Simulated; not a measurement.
**The valence band of LaAuSb as photoemission sees it**

What would valence photoemission of LaAuSb look like, and what sets its shape?

Main program and level: unnamed code; DFT, PBE, plane-wave PAW, default files, scalar-relativistic, in the first sound run; inputs show where later runs differ.

## Step 1: The structure

The structure is hexagonal, space group P6_3/mmc (No. 194). Conventional cell: a = 4.638 Å, b = 4.638 Å, c = 16.831 Å, α = 90.00°, β = 90.00°, γ = 120.00°. Nearest to Au lie 3 Sb at 2.78 Å and 3 La at 3.10 Å and 1 Au at 3.12 Å. Nearest to La lie 6 Au at 3.10 Å. Nearest to La lie 6 Sb at 3.28 Å. Nearest to Sb lie 3 Au at 2.78 Å and 3 La at 3.28 Å. Farther neighbours are not listed.

## Step 2: Self-consistent run, DOS and bands

The base run gives the projected DOS, from which the spectra are built. The DOS is taken on a denser mesh than the density.

input.yaml

```yaml
crystal:
  lattice:
    - [4.63839, 0.0, 0.0]
    - [-2.319195, 4.0169635727, 0.0]
    - [0.0, 0.0, 16.83143]
  atoms:
    - { symbol: Au, position: [0.6666666667, 0.3333333333, 0.34258] }
    - { symbol: Au, position: [0.3333333333, 0.6666666667, 0.84258] }
    - { symbol: Au, position: [0.6666666667, 0.3333333333, 0.15742] }
    - { symbol: Au, position: [0.3333333333, 0.6666666667, 0.65742] }
    - { symbol: La, position: [0.0, 0.0, 0.75] }
    - { symbol: La, position: [0.0, 0.0, 0.25] }
    - { symbol: La, position: [0.0, 0.0, 0.5] }
    - { symbol: La, position: [0.0, 0.0, 0.0] }
    - { symbol: Sb, position: [0.6666666667, 0.3333333333, 0.8872] }
    - { symbol: Sb, position: [0.3333333333, 0.6666666667, 0.3872] }
    - { symbol: Sb, position: [0.6666666667, 0.3333333333, 0.6128] }
    - { symbol: Sb, position: [0.3333333333, 0.6666666667, 0.1128] }
kpoints:
  mp_grid: { grid: [12, 12, 2] }
  band_path:
    path:
      - [[0.0, 0.0, 0.0], [0.5, 0.0, 0.0], [0.333333, 0.333333, 0.0], [0.0, 0.0, 0.0], [0.0, 0.0, 0.5], [0.5, 0.0, 0.5], [0.333333, 0.333333, 0.5], [0.0, 0.0, 0.5]]
      - [[0.5, 0.0, 0.5], [0.5, 0.0, 0.0]]
      - [[0.333333, 0.333333, 0.5], [0.333333, 0.333333, 0.0]]
    npoints: 10
scf:
  occupations: { method: fermi_dirac, width: 0.05 }
  n_extra_bands: 28
hamiltonian:
  xc: pbe
  pseudopotentials: { kind: paw }
output:
  forces: true
  stress: true
  dos:
    projected: true
    de: 0.05
    e_range: [-30, 12]
    nscf_kmesh: { grid: [12, 12, 4] }
  fatbands: true
```

Launch:

```console
$ dft run input.yaml --threads 4 --pin off --max-ram 8192MiB --backend cpu --events-out ev --progress --plain --runs-dir out
```

Numbers of over 12 decimals in the logs are rounded to 6 here.

Output:

```text
La: projections on atomic orbitals take those of the free atom [Kr 4d10] 4f0 5s2 5p6 5d1 6s2, of charge +0.00 (hamiltonian.pseudopotentials.projection_atoms); the dataset's partial waves leave at most 1.9e-5 of an orbital's norm unspanned inside its sphere
scf.n_extra_bands = 28 over 90 filled bands (N_el = 180.0): the run solves 118 bands
Engine: dft, aarch64-unknown-linux-gnu
Pseudopotentials: kind: paw
Pseudopotential: Au, paw, valence charge 19, recommended cutoff 420 eV (normal), Au.paw
Pseudopotential: La, paw, valence charge 11, recommended cutoff 420 eV (normal), La.paw
Pseudopotential: Sb, paw, valence charge 15, recommended cutoff 420 eV (normal), Sb.paw
Functional definition: PBE
  parameter kappa = 0.804
  parameter beta = 0.066725
  exchange = pbe_x(kappa = kappa, mu = beta*pi^2/3)
  correlation = pbe_c(beta = beta)
Crystal: 12 atoms, lattice volume = 313.607 Å³
Basis set: ecut = 420 eV, 6147 PW (Γ), exchange–correlation on 64×64×240 points (8 copies of the dense FFT grid, shifted against one another)
Bands: 118, of which v1, the nominal top of the filled ones, is band 90 counted from 1 (89 counted from 0)
Symmetry: 24 space group operations
Space group: P63/mmc (ITA 194), of the structure as read, at distance tolerance 6.8e-5 Å
k-points: 38 of 288
Non-local potential: Au, projectors of the file, l = 0: 3, l = 1: 2, l = 2: 2, l = 3: 1
Non-local potential: La, projectors of the file, l = 0: 3, l = 1: 2, l = 2: 2, l = 3: 3
Non-local potential: Sb, projectors of the file, l = 0: 2, l = 1: 2, l = 2: 2, l = 3: 2
PAW form: soft (Blöchl's): semilocal exchange-correlation on the pseudo side does not see the compensation charge
PAW one-centre angular grid: Au, 590 points (default); XC on 64 Gauss nodes
PAW one-centre angular grid: La, 590 points (default); XC on 64 Gauss nodes
PAW one-centre angular grid: Sb, 590 points (default); XC on 64 Gauss nodes
Initial density: superposition of atomic densities (neutral atoms: chi_scale 0, normalization atom), corrected by the library's trained network
Initial wavefunctions: pseudopotential atomic-orbital guess
Functional: x = pbe(κ = 0.804, μ = 0.219515), c = pbe(β = 0.066725)
SCF iter   1: F=—  HF=-103547.313837 eV  |F-HF|=—  |Δ(HF+E_count)|=         —  Δρ=1.84e-3  dr2=1.11e-2  ethr=1.77e-3  ⟨swp⟩=6.7  Hψ=17107  notcnv=0
preconditioner: auto → Resta (q_TF=auto, 2.487 Å⁻¹)  ε∞=6.3  [insulator: Δε(μ)=0.228 eV  Ē_g=9.081 eV  σ=0.050 eV  W_gap=0.81  n_scr=78 (ndim 8)  ℏωp=21.0 eV  f_vac=0.000  D(μ)=0.46/eV (n_scr^D=2)  ε∞_Penn≈6.3]
SCF iter   2: F=—  HF=-103547.315611 eV  |F-HF|=—  |Δ(HF+E_count)|=   1.77e-3  Δρ=9.33e-4  dr2=1.57e-3  ethr=6.18e-6  ⟨swp⟩=3.0  Hψ=12250  notcnv=0  defer=357
SCF iter   3: F=—  HF=-103547.316044 eV  |F-HF|=—  |Δ(HF+E_count)|=   4.32e-4  Δρ=4.67e-4  dr2=4.37e-4  ethr=8.70e-7  ⟨swp⟩=2.7  Hψ=7597  notcnv=0  defer=357
SCF iter   4: F=—  HF=-103547.316313 eV  |F-HF|=—  |Δ(HF+E_count)|=   2.70e-4  Δρ=1.02e-4  dr2=4.02e-5  ethr=2.43e-7  ⟨swp⟩=2.0  Hψ=6819  notcnv=0  defer=357
SCF iter   5: F=—  HF=-103547.316591 eV  |F-HF|=—  |Δ(HF+E_count)|=   2.77e-4  Δρ=3.01e-5  dr2=4.91e-6  ethr=2.23e-8  ⟨swp⟩=2.0  Hψ=7199  notcnv=0  defer=357
SCF iter   6: F=—  HF=-103547.316592 eV  |F-HF|=—  |Δ(HF+E_count)|=   7.44e-7  Δρ=9.77e-6  dr2=4.51e-7  ethr=2.73e-9  ⟨swp⟩=2.0  Hψ=6338  notcnv=0  defer=357
SCF iter   7: F=-103547.316592 eV  HF=-103547.316592 eV  |F-HF|=1.89e-8  |Δ(HF+E_count)|=   1.30e-7  Δρ=2.74e-6  dr2=4.52e-8  ethr=5.56e-11  ⟨swp⟩=10.8  Hψ=22947  notcnv=0
SCF 1 converged in 7 iterations: F = -103547.316592 eV  dr2 = 4.52e-8
  greatest PAW one-centre occupation: 1.000 electrons in one spin orbital (limit 2), on the Au atom at site 3 (counted from 0), in its partial waves of l = 0
NSCF: frozen V_eff on 93 k-points
NSCF: frozen V_eff on 57 k-points
SCF converged after 7 iterations
Free energy (F): -103547.316592 eV
Harris-Foulkes:  -103547.316592 eV  (|F-HF|=1.89e-8)
Internal energy: -103547.311401 eV  (E = F + TS)
E sigma→0 (E₀):  -103547.313997 eV
Entropy (-TS):   -0.005190 eV (-0.433 meV/atom)
Fermi energy:    13.942525 eV
--- Per-component energies (eV) ---
  E_band       = -1900.953653
  E_kinetic    = 4024.711443
  E_local      = -18327.263866  (includes V_loc(G=0)·N_el)
  E_nonlocal   = 2125.174255
  E_hartree    = 8026.945649
  E_xc         = -2031.228718
  E_vxc        = -2087.520641  (∫ρ·V_xc dr)
  E_paw        = -78799.424862  (= ΣΔE_a)
  E_vpaw       = -3689.951627  (= ΣTr[D̂ρ^β])
  E_aug_tail   = 0.005743  (compensation charges beyond the density's cutoff)
  E_ewald      = -18566.231045
  E_smearing   = -0.005190  (= −TS)
  E_closure    = 0.000000  (closes the sum)
  Σ components = -103547.316592   (vs F -103547.316592, Δ=0.00e0)
--- Forces (eV/Å), atoms counted from 1 ---
  atom   1  Au     0.00000000    -0.00000000    -0.09611063
  atom   2  Au    -0.00000000     0.00000000    -0.09611063
  atom   3  Au     0.00000000    -0.00000000     0.09611063
  atom   4  Au     0.00000000     0.00000000     0.09611063
  atom   5  La    -0.00000000     0.00000000     0.00000000
  atom   6  La     0.00000000    -0.00000000     0.00000000
  atom   7  La     0.00000000     0.00000000     0.00000000
  atom   8  La    -0.00000000    -0.00000000     0.00000000
  atom   9  Sb    -0.00000000     0.00000000     0.19923470
  atom  10  Sb    -0.00000000    -0.00000000     0.19923470
  atom  11  Sb    -0.00000000     0.00000000    -0.19923470
  atom  12  Sb     0.00000000    -0.00000000    -0.19923470
  max |Σ_I F_I| component: 8.56e-17 eV/Å
--- Stress (GPa, compression-positive) ---
        3.651053       0.000000       0.000000
        0.000000       3.651053       0.000000
        0.000000       0.000000       2.441987
  P = ⅓ Tr σ = 3.2480 GPa (32.480 kbar)
--- Band table (eV; the first three rows and the last of 38) ---
  k-point 0: bands = [... 86 lower, 13.3810, 13.7171, 13.7355, 13.7547, 13.7547, 14.4774, 14.4774, 14.5348, ... 24 higher]
  k-point 1: bands = [... 86 lower, 13.4417, 13.4417, 13.5260, 13.5260, 14.0764, 14.0764, 14.6743, 14.6743, ... 24 higher]
  k-point 2: bands = [... 86 lower, 13.2050, 13.4563, 13.4963, 13.8481, 14.1098, 14.3225, 14.4770, 14.6349, ... 24 higher]
  k-point 37: bands = [... 86 lower, 12.0132, 12.0132, 13.0564, 13.0564, 14.9640, 14.9640, 14.9888, 14.9888, ... 24 higher]
```

It took 4.4 min on 4 threads of Arm Neoverse N1, shared host; peak memory 2.1 GiB; 16 min of CPU time.

This step gave:

```yaml
free_energy: -103547.3166 eV
energy_at_zero_smearing: -103547.3140 eV
smearing_term_ts: 0.005190 eV
fermi_energy: 13.94 eV
symmetry_operations: 24
pressure: 3.248 GPa
zero_of_energy: Fermi level
share_of_occupied_states_in_no_projected_shell: 0.0058 of the occupied states in the window
dos_at_the_fermi_level: 0.1846 states/eV/cell
```

The electronic bands at the labelled points (eV, zero at the Fermi level; # counts the bands kept):

```tsv
point	#35	#36	#37	#38	#39	#40	#41	#42
Γ	-0.57	-0.23	-0.21	-0.19	-0.19	0.53	0.53	0.59
halfway	-1.41	-1.32	-0.79	-0.37	0.43	0.67	0.73	0.86
M	-1.56	-1.54	-1.24	-0.34	0.15	0.78	0.79	0.99
halfway	-1.83	-1.62	-1.05	-0.60	0.60	0.88	1.05	1.10
K	-1.88	-1.79	-0.91	-0.91	0.98	1.06	1.06	1.12
halfway	-1.37	-1.31	-0.79	-0.50	0.46	0.47	1.00	1.03
Γ	-0.57	-0.23	-0.21	-0.19	-0.19	0.53	0.53	0.59
halfway	-0.53	-0.29	-0.29	-0.29	-0.11	0.43	0.60	0.60
A	-0.51	-0.51	-0.42	-0.42	0.13	0.13	0.73	0.73
halfway	-1.44	-1.44	-0.47	-0.47	0.35	0.35	0.98	0.98
L	-1.76	-1.76	-0.81	-0.81	0.36	0.36	1.15	1.15
halfway	-1.75	-1.75	-0.80	-0.80	0.67	0.67	1.06	1.06
H	-1.93	-1.93	-0.89	-0.89	1.02	1.02	1.04	1.04
halfway	-1.32	-1.32	-0.58	-0.58	0.65	0.65	0.73	0.73
A	-0.51	-0.51	-0.42	-0.42	0.13	0.13	0.73	0.73
jump to L	-1.76	-1.76	-0.81	-0.81	0.36	0.36	1.15	1.15
halfway	-1.66	-1.60	-1.10	-0.50	0.20	0.59	0.93	1.12
M	-1.56	-1.54	-1.24	-0.34	0.15	0.78	0.79	0.99
jump to H	-1.93	-1.93	-0.89	-0.89	1.02	1.02	1.04	1.04
halfway	-1.89	-1.87	-0.90	-0.90	0.99	1.04	1.04	1.09
K	-1.88	-1.79	-0.91	-0.91	0.98	1.06	1.06	1.12
```

Of the projections kept (Au s, Au d, La s, La d, La f, Sb s, Sb p, not projected), the largest for each band there; the rest of the weight can lie on other orbitals:

```tsv
point	#35	#36	#37	#38	#39	#40	#41	#42
Γ	La d 0.72	La d 0.38	Sb s 0.22	Sb p 0.55	Sb p 0.55	La d 0.84	La d 0.84	Sb s 0.28
M	Sb p 0.63	Sb p 0.75	La d 0.45	La d 0.45	La d 0.63	La d 0.77	La f 0.22	La f 0.62
K	Sb p 0.54	Sb p 0.76	La d 0.53	La d 0.53	La f 0.52	La d 0.49	La d 0.49	La f 0.71
Γ	La d 0.72	La d 0.38	Sb s 0.22	Sb p 0.55	Sb p 0.55	La d 0.84	La d 0.84	Sb s 0.28
A	Sb p 0.46	Sb p 0.46	La d 0.58	La d 0.58	Au s 0.22	Au s 0.22	La d 0.72	La d 0.72
L	Sb p 0.67	Sb p 0.67	La d 0.44	La d 0.44	La d 0.65	La d 0.65	La f 0.54	La f 0.54
```

The DOS has structure finer than the step of the table below, so its rows give means over 2 eV, whole bins alone (the curve runs from -30.0 to 1.62 eV). Peaks (eV: height): total -29.0: 400, -16.6: 65.1, 1.3: 68.3; Au 5d -5.0: 32.4, -4.6: 26.0, -4.4: 14.3, -3.9: 8.77; Sb 5p -5.9: 4.70, -5.7: 7.21, -2.0: 7.85, -1.8: 8.66; La 5d -9.9: 3.07, -2.0: 3.50, -0.9: 3.63, 1.0: 7.11; Sb 5s -9.9: 16.3.

* holds the states left over by the projection beside any projected weight of its own, shared among the starred shells. The DOS by E, zero at the Fermi level; means over each step; 7 of 12 lines; values in states/eV/cell:

```tsv
E (eV)	total	Au 5d	Sb 5p	La 5d	Sb 5s	Au 6s	La 4f
-28	12.5	0.00398	1.6e-4	0.00587	3.9e-5	0.00229	5.1e-4
-26	0	0	0	0	0	0	0
-24	0	0	0	0	0	0	0
-22	0	0	0	0	0	0	0
-20	0	0	0	0	0	0	0
-18	4.44	0.00484	0.0962	0.0143	0.0427	0.0175	3.4e-4
-16	7.56	0.0586	0.0875	0.0192	0.0163	0.0709	6.0e-4
-14	0	0	0	0	0	0	0
-12	0	0	0	0	0	0	0
-10	4.00	0.296	0.0177	0.370	2.63	0.261	0.0119
-8	0	0	0	0	0	0	0
-6	13.0	9.35	1.72	0.701	0.0433	0.785	0.0523
-4	10.8	8.27	0.841	0.617	0.301	0.381	0.0560
-2	8.04	1.02	4.08	1.86	0.0874	0.226	0.199
0	5.69	0.320	0.743	2.75	0.116	0.297	1.02
```

Simulated valence spectra by photon energy, shown to 13 eV, since a deeper line would dwarf them at some energies; the 100 % can be that line's tail at the edge; this run's widths, added to any smearing of the DOS itself: Gaussian 0.2 eV, Lorentzian 0.05 eV plus 0.03 an eV of depth. The intensity by binding energy, zero at the Fermi level; values in % of the maximum within 13 eV:

```tsv
binding energy (eV)	21.2 eV	60 eV	1486.7 eV	8047.8 eV
-1	0.267	0.306	0.279	0.260
0	1.60	0.845	0.956	0.820
1	11.7	4.04	6.03	5.43
2	25.2	10.3	16.1	16.7
3	8.87	5.18	6.86	7.40
4	29.7	27.1	28.5	29.5
5	96.2	96.5	96.4	96.3
6	28.4	24.3	26.7	28.4
7	1.81	1.88	1.91	1.99
8	0.771	0.945	0.977	1.10
9	0.837	0.937	1.32	1.96
10	6.07	4.24	9.97	18.2
11	0.428	0.701	0.971	1.48
12	-	0.576	0.621	0.782
```

Maxima picked by a test of local sharpness, so broad peaks and shoulders can be missing; peaks within 0.45 eV of a curve's cut are left out. Valence peaks, by row:

```tsv
photon energy (eV)	binding energy (eV)	height (% of the maximum within 13 eV)	main shell	its share (%)
21.2	9.85	7.706	La 5d	53.84
21.2	5.1	100	Au 5d	94.89
21.2	1.9	25.85	La 5d	46.24
21.2	0.8	16.19	La 5d	75.99
21.2	0.55	15.43	La 5d	76.63
60	28.95	486.2	Sb 4d	99.99
60	16.6	9.871	La 5p	86.37
60	9.85	5.261	Au 5d	64.3
60	5.1	100	Au 5d	98.51
60	1.75	10.96	Au 5d	64.65
60	0.75	4.841	Au 5d	47.54
60	0.55	4.889	Au 5d	48.94
1487	28.95	200.1	Sb 4d	99.95
1487	17	39.33	La 5p	97.43
1487	16.6	40.65	La 5p	97.03
1487	9.85	12.21	Sb 5s	57.89
1487	5.1	100	Au 5d	97.12
1487	1.8	16.88	Au 5d	41.83
1487	0.8	7.554	La 5d	43.35
8048	28.95	64.27	Sb 4d	99.79
8048	17	64.12	La 5p	98.27
8048	16.6	66.16	La 5p	98.04
8048	9.85	22.06	Sb 5s	76.6
8048	5.1	100	Au 5d	96.76
8048	1.8	17.48	Sb 5p	46.36
8048	0.8	6.394	Au 5d	34.9
```

Shapes are the site's partial DOS without matrix elements, which overweights lines from ligand s bands. Intensity, Au L-beta5 against emission energy less the core level's binding energy, zero at the Fermi level; read off at these points:

```tsv
emission energy less the core level's binding energy (eV)	intensity, Au L-beta5 (% of the unpolarised maximum)
-29	1.48
-28	1.61
-27	1.75
-26	1.91
-25	2.10
-24	2.32
-23	2.59
-22	2.90
-21	3.29
-20	3.75
-19	4.33
-18	5.04
-17	5.89
-16	6.90
-15	8.15
-14	9.82
-13	12.1
-12	15.4
-11	19.9
-10	26.3
-9	35.5
-8	49.2
-7	68.5
-6	89.4
-5	99.9
-4	91.8
-3	73.0
-2	54.4
-1	39.9
0	29.2
1	21.7
```

The spectra weight each projected shell by its atomic cross section (Dirac–Hartree–Slater) and angular factor, for unpolarised light with the analyser at 45° from the beam. Broadening, on top of any smearing of the DOS itself: a Gaussian of 0.2 eV and a Lorentzian of 0.05 eV plus 0.03 times the binding energy (full widths), Fermi edge at 20 K. Curves are cut 10 eV under the photon energy, above any shell that the free atom's threshold puts out of reach, or at the lower edge of the window: 11.2 eV at 21.2 eV, 30 eV at 60 eV, 30 eV at 1486.7 eV and 30 eV at 8047.8 eV. A star in tables and legends marks shells that hold the states left over by the projection (0.6 % of the filled ones), a stand-in for orbitals that the files don't project on. Dipole terms alone, which is rough above 3 keV; no background, satellites or final-state effects.

How the area divides among the shells (%):

```tsv
shell	21.2 eV	60 eV	1486.7 eV	8047.8 eV
Au 5d	74.5	20.3	31.8	42.0
La 5p	0.0	1.6	11.4	24.9
La 5d	18.3	0.4	2.0	1.2
Sb 5s	0.1	0.1	1.4	4.4
Sb 5p	6.7	0.3	2.3	4.3
Sb 4d	0.0	76.8	50.3	21.4
```

At this lattice the functional leaves a pressure of 3.2 GPa, which widens the bands against the functional's own equilibrium. At the Fermi level the DOS is 0.18 states/eV a cell, a small value.

(Part 1 of 3 ends here.)

[Logs are printed without paths, hosts, clocks, repeated set-up lines and the standing remarks that a program may print on its own settings, such as how far it seeks lower states.]

[Hosts, paths, dates, database ids (printed as entryN), source tags and the programs' standing remarks are cut or masked in the printed files.]

[Maps of the electrostatic potential energy from the program leave out the sawtooth potential of an applied field or a dipole correction, so their vacuum need not be flat; work functions include it.]

[Peak lists hold at most the 14 tallest peaks of each spectrum; further lines can be left out.]
